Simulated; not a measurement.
**NiHS2 (model structure): what the settings do to the optical spectrum**

Settings are changed, step by step, from a base run on NiHS2 (model structure). The cell was made here by substitution or stacking, whether or not such a phase is known.

Main program and level: unnamed code; DFT, PBE+U, plane-wave PAW, default files, scalar-relativistic, independent-particle optical response without local fields.

This is a report of a sequence of runs, with most program output left out.

## 1. The structure

The cell holds 4 atoms: 1 Ni, 2 S and 1 H. Its edges and angles: a = 3.774 Å, b = 3.774 Å, c = 31.395 Å, α = 90.0°, β = 90.0°, γ = 56.1°. All O replaced by S in a single layer of NiHO2. Vacuum lies along c. The height across the vacuum is the one that the program set for its solve, not the one typed.

## 2. Relaxation

The structure was built or cut out here, so it is relaxed before any spectrum is computed.

This step: DFT, PBE+U, plane-wave PAW, default files, scalar-relativistic, relaxation.

Contents of input.yaml:

```yaml
crystal:
  lattice:
    - [3.77393995, 0.0, 0.0]
    - [2.10405227, 3.13298369, 0.0]
    - [0.0, 0.0, 19.05109177]
  atoms:
    - { symbol: Ni, position: [0.64932007, 0.64932007, 0.46423671], spin: 1.0 }
    - { symbol: S, position: [0.0, 0.0, 0.5298526] }
    - { symbol: S, position: [0.29886798, 0.29886798, 0.40033677] }
    - { symbol: H, position: [0.03902618, 0.03902618, 0.59966323] }
  periodic: [true, true, false]
magnetization:
  spin_polarized: true
kpoints:
  mp_grid: { grid: [9, 9, 1] }
scf:
  occupations: { method: fermi_dirac, width: 0.05 }
hamiltonian:
  xc: pbe
  pseudopotentials: { kind: paw }
  hubbard: [{ species: Ni, l: d, u_eff: 6.2 }]
output:
  forces: true
  stress: true
relax:
  f_tol: 0.02
  max_steps: 50
  cell: {}
```

On the command line:

```bash
$ dft run input.yaml --threads 4 --pin off --max-ram 8192MiB --backend cpu --events-out ev --progress --plain --runs-dir out
```

Wall time 4.5 min (4 threads of Arm Neoverse V2, shared host); peak memory 1.5 GiB.

With the open boundary the program solves in a cell lengthened to 31.4 Å along the normal; volumes below are of that cell.

Step by step:

```csv
step,energy less that of the first step (eV),largest force component (eV/Å),volume (Å³)
1,0.0000,0.5635,371.20
2,-0.0662,0.4310,362.71
3,-0.1105,0.2446,351.50
4,-0.1337,0.5169,338.46
5,-0.1645,0.3189,336.15
6,-0.2106,0.4667,340.80
7,-0.2189,1.0072,352.08
8,-0.2429,0.7512,352.41
9,-0.2663,0.0454,351.80
10,-0.2663,0.0462,351.97
11,-0.2664,0.0389,352.20
12,-0.2666,0.0051,352.73
13,-0.2666,0.0042,352.67
14*,-0.2656,0.0049,352.67
14*,-0.2656,0.0049,352.67
```

Relaxation steps marked * repeat the geometry before them on a plane-wave basis chosen anew for their cell, so energy and pressure can jump there.

```csv
cell as run,before,after,change
a (Å),3.774,3.726,-1.3 %
b (Å),3.774,3.726,-1.3 %
γ (°),56.12,54.01,-3.7 %
```

The atoms that moved most (Å, along periodic axes as changes of fractional coordinates times the final cell, across vacuum about the mean position):

```csv
atom,dx,dy,dz,length
H4,0.832,0.443,-0.427,1.035
Ni1,-0.455,-0.243,0.018,0.516
S3,-0.375,-0.200,0.137,0.446
S2,-0.002,-0.001,0.272,0.272
```

Final coordinates:

```xyz
4
Lattice="3.7254 0.0683 0.0000 2.1337 3.0546 0.0000 0.0000 0.0000 31.3948" Properties=species:S:1:pos:R:3
Ni    3.3494    1.7853    8.8620
S    -0.0025   -0.0013   10.3665
S     1.3765    0.7337    7.7640
H     1.0607    0.5654   10.9972
```

The relaxation ends with a largest force component of 0.0049 eV/Å.

## 3. Spectrum

The spectrum is a sum over vertical transitions between filled and empty bands at the fixed density, so many empty bands are needed.

This step: DFT, PBE+U, plane-wave PAW, default files, scalar-relativistic, independent-particle optical response without local fields.

Contents of input.yaml:

```yaml
crystal:
  lattice:
    - [3.7253617935, 0.0683432056, 0.0]
    - [2.1337048796, 3.0545531217, 0.0]
    - [0.0, 0.0, 31.3947733633]
  atoms:
    - { symbol: Ni, position: [0.5716659949, 0.5716659949, 0.2822766231], spin: 1.0 }
    - { symbol: S, position: [-0.0004255885, -0.0004255885, 0.3301969632] }
    - { symbol: S, position: [0.234938265, 0.234938265, 0.247300917] }
    - { symbol: H, position: [0.1810355586, 0.1810355586, 0.3502861015] }
  periodic: [true, true, false]
magnetization:
  spin_polarized: true
kpoints:
  mp_grid: { grid: [12, 12, 1] }
scf:
  occupations: { method: fermi_dirac, width: 0.1 }
hamiltonian:
  xc: pbe
  pseudopotentials: { kind: paw }
  hubbard: [{ species: Ni, l: d, u_eff: 6.2 }]
output:
  optics:
    e_range: [0, 10]
    de: 0.05
    sigma: 0.1
    drude_damping: 0.1
    nscf_kmesh: { grid: [20, 20, 1] }
    bands: { spectra_wanted_up_to: 10 }
```

The job ended after 9.1 min (4 threads; peak memory 4.6 GiB).

Read-outs, printed or worked out from the files:

```
magnetization                                       : 1.001 μB
absolute magnetization                              : 1.577 μB
site moments                                        : 1.189, -0.007236, -0.1270, 0.003172 μB
strongest absorbance peak                           : 7.455 eV
peak absorbance                                     : 14.90 %
bands summed                                        : 56
spectra valid up to                                 : 15.75 eV
program's estimate of the k-sum error in Im epsilon : 0.05 %
electrons in the f-sum                              : 14.62
```

The absorbance of the free sheet has structure finer than the step of the table below, so its rows give means over 0.25 eV, whole bins alone (the curve runs from 0.3 to 10 eV). Peaks (eV: height): E ∥ x 3.150: 6.30, 4.350: 4.71, 5.350: 6.42, 7.450: 14.9, 8.900: 13.2; E ∥ y 0.850: 7.90, 1.750: 7.18, 3.150: 7.13, 4.600: 4.77, 5.350: 6.57, 7.600: 12.1, 8.700: 13.3.

Absorbance of the free sheet against photon energy; means over each step:

```csv
photon energy (eV),E ∥ x (%),E ∥ y (%)
0.50,1.73,2.21
0.75,2.71,6.17
1.00,2.90,6.94
1.25,2.43,5.58
1.50,1.84,3.61
1.75,3.22,6.50
2.00,3.04,6.34
2.25,2.72,5.62
2.50,3.41,4.49
2.75,3.09,3.44
3.00,4.64,4.70
3.25,4.46,5.09
3.50,1.97,2.88
3.75,2.01,2.45
4.00,2.54,2.48
4.25,4.29,3.60
4.50,4.45,4.64
4.75,3.87,3.88
5.00,4.09,4.84
5.25,6.27,6.32
5.50,4.94,5.47
5.75,4.98,5.18
6.00,8.37,7.22
6.25,8.68,6.52
6.50,9.44,7.08
6.75,9.22,7.92
7.00,9.69,8.33
7.25,12.1,9.90
7.50,14.6,11.5
7.75,12.7,10.8
8.00,10.3,9.97
8.25,10.1,10.9
8.50,10.4,12.0
8.75,12.9,13.2
9.00,12.7,12.8
9.25,11.0,10.4
9.50,9.74,8.21
9.75,9.53,7.93
```

## 4. Cutoff, 300 eV

The plane-wave cutoff bounds the basis of the wave functions.

Edit input.yaml of step 3 so:

```diff
@@ -21,2 +21,4 @@
   hubbard: [{ species: Ni, l: d, u_eff: 6.2 }]
+basis:
+  ecutwfc: 300
 output:
```

The job ended after 5 min (4 threads; peak memory 3.7 GiB).

Read-outs, printed or worked out from the files:

* absolute magnetization: 1.619 μB
* site moments: 1.180, -0.006686, -0.1227, 0.003158 μB
* strongest absorbance peak: 7.461 eV
* peak absorbance: 14.77 %
* spectra valid up to: 15.73 eV
* electrons in the f-sum: 14.55

The absorbance of the free sheet, E ∥ x has structure finer than the step of the table below, so its rows give means over 0.25 eV, whole bins alone (the curve runs from 0.3 to 10 eV). Peaks (eV: height): base run 3.150: 6.30, 4.350: 4.71, 5.350: 6.42, 7.450: 14.9, 8.900: 13.2; cutoff, 300 eV 3.100: 6.14, 5.300: 6.45, 7.450: 14.8, 8.900: 13.1.

The runs together, line E ∥ x. Table of absorbance of the free sheet, E ∥ x by photon energy; means over each step:

```csv
photon energy (eV),base run (%),"cutoff, 300 eV (%)"
0.50,1.73,1.76
0.75,2.71,2.77
1.00,2.90,2.89
1.25,2.43,2.40
1.50,1.84,2.01
1.75,3.22,3.37
2.00,3.04,2.99
2.25,2.72,2.77
2.50,3.41,3.49
2.75,3.09,3.07
3.00,4.64,4.86
3.25,4.46,4.12
3.50,1.97,1.92
3.75,2.01,2.09
4.00,2.54,2.57
4.25,4.29,4.29
4.50,4.45,4.11
4.75,3.87,3.82
5.00,4.09,4.13
5.25,6.27,6.31
5.50,4.94,4.72
5.75,4.98,4.95
6.00,8.37,8.08
6.25,8.68,8.53
6.50,9.44,9.22
6.75,9.22,9.27
7.00,9.69,9.59
7.25,12.1,11.9
7.50,14.6,14.5
7.75,12.7,12.7
8.00,10.3,10.5
8.25,10.1,10.2
8.50,10.4,10.4
8.75,12.9,12.9
9.00,12.7,12.7
9.25,11.0,11.1
9.50,9.74,9.78
9.75,9.53,9.52
```

The strongest peak stays at 7.46 eV, in 55 % of the base run's time.

## 5. Functional LDA

Another local or semilocal functional on the same cell shows how much of the result is the choice of functional.

This step: DFT, LDA+U, plane-wave PAW, default files, scalar-relativistic, independent-particle optical response without local fields.

Edit input.yaml of step 4 so:

```diff
@@ -18,7 +18,5 @@
 hamiltonian:
-  xc: pbe
+  xc: lda
   pseudopotentials: { kind: paw }
   hubbard: [{ species: Ni, l: d, u_eff: 6.2 }]
-basis:
-  ecutwfc: 300
 output:
```

The job ended after 8.7 min (4 threads; peak memory 4.6 GiB; 29 min of CPU time).

Numbers from this step:

```
magnetization                                       : 1.002 μB
absolute magnetization                              : 1.301 μB
site moments                                        : 1.044, -0.003701, -0.04956, 0.003088 μB
strongest absorbance peak                           : 7.295 eV
peak absorbance                                     : 14.73 %
bands summed                                        : 55
spectra valid up to                                 : 15.40 eV
program's estimate of the k-sum error in Im epsilon : 0.04 %
electrons in the f-sum                              : 14.54
```

The absorbance of the free sheet, E ∥ x has structure finer than the step of the table below, so its rows give means over 0.25 eV, whole bins alone (the curve runs from 0.3 to 10 eV). Peaks (eV: height): base run 3.150: 6.30, 4.350: 4.71, 5.350: 6.42, 7.450: 14.9, 8.900: 13.2; functional LDA 2.700: 6.22, 3.850: 6.10, 4.950: 7.27, 7.300: 14.7, 8.650: 13.5.

The runs together, line E ∥ x. Table of absorbance of the free sheet, E ∥ x by photon energy; means over each step:

```csv
photon energy (eV),base run (%),functional LDA (%)
0.50,1.73,1.69
0.75,2.71,2.38
1.00,2.90,2.97
1.25,2.43,3.28
1.50,1.84,3.55
1.75,3.22,3.29
2.00,3.04,3.01
2.25,2.72,3.91
2.50,3.41,4.48
2.75,3.09,5.49
3.00,4.64,3.34
3.25,4.46,2.70
3.50,1.97,2.81
3.75,2.01,3.83
4.00,2.54,3.68
4.25,4.29,2.62
4.50,4.45,3.68
4.75,3.87,5.52
5.00,4.09,6.55
5.25,6.27,4.84
5.50,4.94,4.77
5.75,4.98,7.10
6.00,8.37,9.23
6.25,8.68,8.78
6.50,9.44,9.26
6.75,9.22,9.08
7.00,9.69,10.1
7.25,12.1,13.8
7.50,14.6,13.1
7.75,12.7,11.7
8.00,10.3,9.84
8.25,10.1,9.96
8.50,10.4,12.5
8.75,12.9,12.8
9.00,12.7,11.1
9.25,11.0,9.51
9.50,9.74,9.10
9.75,9.53,9.14
```

The strongest peak goes from 7.46 to 7.30 eV, at about the same cost.

## 6. A changed input

In this try the input is made faulty on purpose, to show what that does.

This step: DFT, PBE+U, plane-wave PAW, default files, scalar-relativistic, independent-particle optical response without local fields.

Edit input.yaml of step 5 so:

```diff
@@ -17,4 +17,5 @@
   occupations: { method: fermi_dirac, width: 0.1 }
+  max_iter: 60
 hamiltonian:
-  xc: lda
+  xc: pbe
   pseudopotentials: { kind: paw }
@@ -27,3 +28,4 @@
     drude_damping: 0.1
-    nscf_kmesh: { grid: [20, 20, 1] }
+    nscf_kmesh: { grid: [1, 1, 1] }
     bands: { spectra_wanted_up_to: 10 }
+    kdotp_interpolation: "off"
```

It took 2.1 min on 4 threads; peak memory 2.2 GiB.

The run finished. A setting was moved off its sound value on purpose, so it serves as a test and not as the result.

The fault put into the input: one k-point with the interpolation off (output.optics.kdotp_interpolation = "off" and output.optics.nscf_kmesh.grid = [1, 1, 1]).

The base run's input doesn't have this fault.

The absorbance of the free sheet, E ∥ x has structure finer than the step of the table below, so its rows give means over 0.25 eV, whole bins alone (the curve runs from 0.3 to 10 eV). Peaks (eV: height): sound run 3.150: 6.30, 4.350: 4.71, 5.350: 6.42, 7.450: 14.9, 8.900: 13.2; this run 4.200: 24.5, 4.950: 24.0, 5.350: 44.9, 6.150: 37.6, 7.000: 42.9, 7.550: 36.2, 8.050: 19.2.

The runs together, line E ∥ x. Absorbance of the free sheet, E ∥ x against photon energy; means over each step:

```csv
photon energy (eV),sound run (%),this run (%)
0.50,1.73,0
0.75,2.71,0.00481
1.00,2.90,1.70
1.25,2.43,1.02
1.50,1.84,0.734
1.75,3.22,10.8
2.00,3.04,0.711
2.25,2.72,0.983
2.50,3.41,11.5
2.75,3.09,1.83
3.00,4.64,0.0844
3.25,4.46,2.03
3.50,1.97,7.06
3.75,2.01,0.561
4.00,2.54,4.83
4.25,4.29,20.1
4.50,4.45,4.71
4.75,3.87,4.75
5.00,4.09,19.3
5.25,6.27,30.8
5.50,4.94,14.3
5.75,4.98,4.92
6.00,8.37,17.5
6.25,8.68,19.5
6.50,9.44,5.70
6.75,9.22,10.4
7.00,9.69,35.6
7.25,12.1,14.1
7.50,14.6,24.7
7.75,12.7,13.0
8.00,10.3,15.2
8.25,10.1,11.7
8.50,10.4,7.25
8.75,12.9,9.57
9.00,12.7,12.4
9.25,11.0,10.3
9.50,9.74,11.3
9.75,9.53,16.3
```

## 7. Biaxial strain, x +2.0 %, y +2.0 %

Deforming the cell changes overlaps and with them gaps and oscillator strengths.

Edit input.yaml of step 6 so:

```diff
@@ -2,4 +2,4 @@
   lattice:
-    - [3.7253617935, 0.0683432056, 0.0]
-    - [2.1337048796, 3.0545531217, 0.0]
+    - [3.7998690294, 0.0697100697, 0.0]
+    - [2.1763789771, 3.1156441842, 0.0]
     - [0.0, 0.0, 31.3947733633]
@@ -14,6 +14,5 @@
 kpoints:
-  mp_grid: { grid: [12, 12, 1] }
+  mp_grid: { grid: [11, 11, 1] }
 scf:
   occupations: { method: fermi_dirac, width: 0.1 }
-  max_iter: 60
 hamiltonian:
@@ -28,4 +27,3 @@
     drude_damping: 0.1
-    nscf_kmesh: { grid: [1, 1, 1] }
+    nscf_kmesh: { grid: [20, 20, 1] }
     bands: { spectra_wanted_up_to: 10 }
-    kdotp_interpolation: "off"
```

The job ended after 9 min (4 threads; peak memory 4.8 GiB).

Read-outs, printed or worked out from the files:

- absolute magnetization: 1.698 μB
- site moments: 1.253, -0.009723, -0.1601, 0.002932 μB
- strongest absorbance peak: 7.344 eV
- peak absorbance: 15.39 %
- bands summed: 57
- spectra valid up to: 15.76 eV
- program's estimate of the k-sum error in Im epsilon: 0.05 %
- electrons in the f-sum: 14.60

The atoms keep their fractional positions in the strained cell; they aren't relaxed. The gap is so small that the smearing puts carriers across it; at a true gap they would be absent, and excitons are missing too.

The absorbance of the free sheet, E ∥ x has structure finer than the step of the table below, so its rows give means over 0.5 eV, whole bins alone (the curve runs from 0.3 to 10 eV). Peaks (eV: height): base run 3.15: 6.30, 4.35: 4.71, 5.35: 6.42, 7.45: 14.9, 8.90: 13.2; biaxial strain, x +2.0 %, y +2.0 % 3.15: 5.76, 4.40: 4.75, 7.35: 15.4, 8.70: 13.2.

The runs together, line E ∥ x. Table of absorbance of the free sheet, E ∥ x by photon energy; means over each step:

```csv
photon energy (eV),base run (%),"biaxial strain, x +2.0 %, y +2.0 % (%)"
1.0,2.87,2.63
1.5,2.19,1.85
2.0,3.12,2.87
2.5,3.13,3.00
3.0,4.51,4.27
3.5,2.23,2.19
4.0,2.81,3.05
4.5,4.48,4.17
5.0,4.45,3.98
5.5,5.14,5.01
6.0,7.79,8.53
6.5,9.21,9.19
7.0,9.92,10.5
7.5,14.0,13.4
8.0,10.6,9.62
8.5,10.9,11.3
9.0,12.5,11.5
9.5,9.88,9.45
```

The strongest peak goes from 7.46 to 7.34 eV, at about the same cost.

## 8. The ladder

Missteps, static runs and runs along another axis are left out of this table.

Times are for 4 threads of Arm Neoverse V2, shared host. Results by setting:

```csv
no.,run,strongest absorbance peak (eV),time,memory (GiB)
1,spectrum,7.455,9.1 min,4.6
2,"cutoff, 300 eV",7.461,5 min,3.7
3,functional LDA,7.295,8.7 min,4.6
4,"biaxial strain, x +2.0 %, y +2.0 %",7.344,9 min,4.8
```

## 9. Outcome

```yaml
strongest_absorbance_peak: 7.46 eV
peak_absorbance: 14.9 %
```

**Reading.** In the base run the highest peak of the absorbance, the carriers’ rise at the lowest energies apart, is 14.9 % of normally incident light, at 7.46 eV (E ∥ x, up to 10 eV). The carriers' damping of 0.1 eV is typed, not computed; it shapes the response at the lowest energies. The magnetic state comes from one start and need not be the lowest. In the base run the cell is 31.4 Å high, and the in-plane polarisability is (ε − 1) times that height over 4π; a run in another cell uses its own height. Bands touch or overlap by little at this level, so the carriers are few and their weight hangs on smearing, mesh and functional. The Fermi-Dirac width of 0.1 eV acts as an electron temperature of 1200 K in the carriers' term.

[Logs are printed without paths, hosts, clocks, repeated set-up lines and the standing remarks that a program may print on its own settings, such as how far it seeks lower states.]

[Hosts, paths, dates, database ids (printed as entryN), source tags and the programs' standing remarks are cut or masked in the printed files.]
